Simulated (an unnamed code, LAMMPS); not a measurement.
**What do other settings change for liquid Na2CO3 at 1100 K (108 atoms)?**

Density of this cell: 1.99 g/cm³. The cell holds 108 atoms: 18 C, 54 O and 36 Na. Its edges and angles: a = 11.684 Å, b = 11.684 Å, c = 11.684 Å, α = 90.0°, β = 90.0°, γ = 90.0°. 36 Na+, 18 CO3 2- placed at random, at 1.99 g/cm³; overlaps pushed apart, then 10 ps at 1500 K with harmonic planar carbonate ions with charges +1 on C and -1 on O; Joung-Cheatham ions (J. Phys. Chem. B 112, 9020 (2008)); charges of ions scaled by 0.8. Snapshot after 20 ps at 1100 K and fixed volume.

Geometry: as built.

Reference run: Kohn-Sham DFT, PBE, PAW (set soft_2), plane waves (unnamed code), cutoff 420 eV, Γ point, fixed occupations.

```
r.m.s. force component                           : 2.476 eV/Å
pressure                                         : 7.308 GPa
gap (highest filled to lowest empty level) : 1.294 eV
SCF cycles                                       : 11
time                                             : 18 s on 8 threads of Arm Neoverse V2, shared host
```

Variants, in no order:
A. k-mesh 2×2×2
B. functional revPBE
C. cutoff 350 eV
D. support functions high
E. own harder PAW set (930 eV)

Q: Order the variants from the smallest to the largest r.m.s. change of the forces.

A, D, E, C, B.

```csv
variant,"Δ force, r.m.s. (meV/Å)",share of r.m.s. force (%)
A. k-mesh 2×2×2,1.60,0.0647
D. support functions high,5.66,0.229
E. own harder PAW set (930 eV),8.63,0.348
C. cutoff 350 eV,28.5,1.15
B. functional revPBE,87.2,3.52
```

[Logs are printed without paths, hosts, clocks, repeated set-up lines and the standing remarks that a program may print on its own settings, such as how far it seeks lower states.]

[Hosts, paths, dates, database ids (printed as entryN), source tags and the programs' standing remarks are cut or masked in the printed files.]
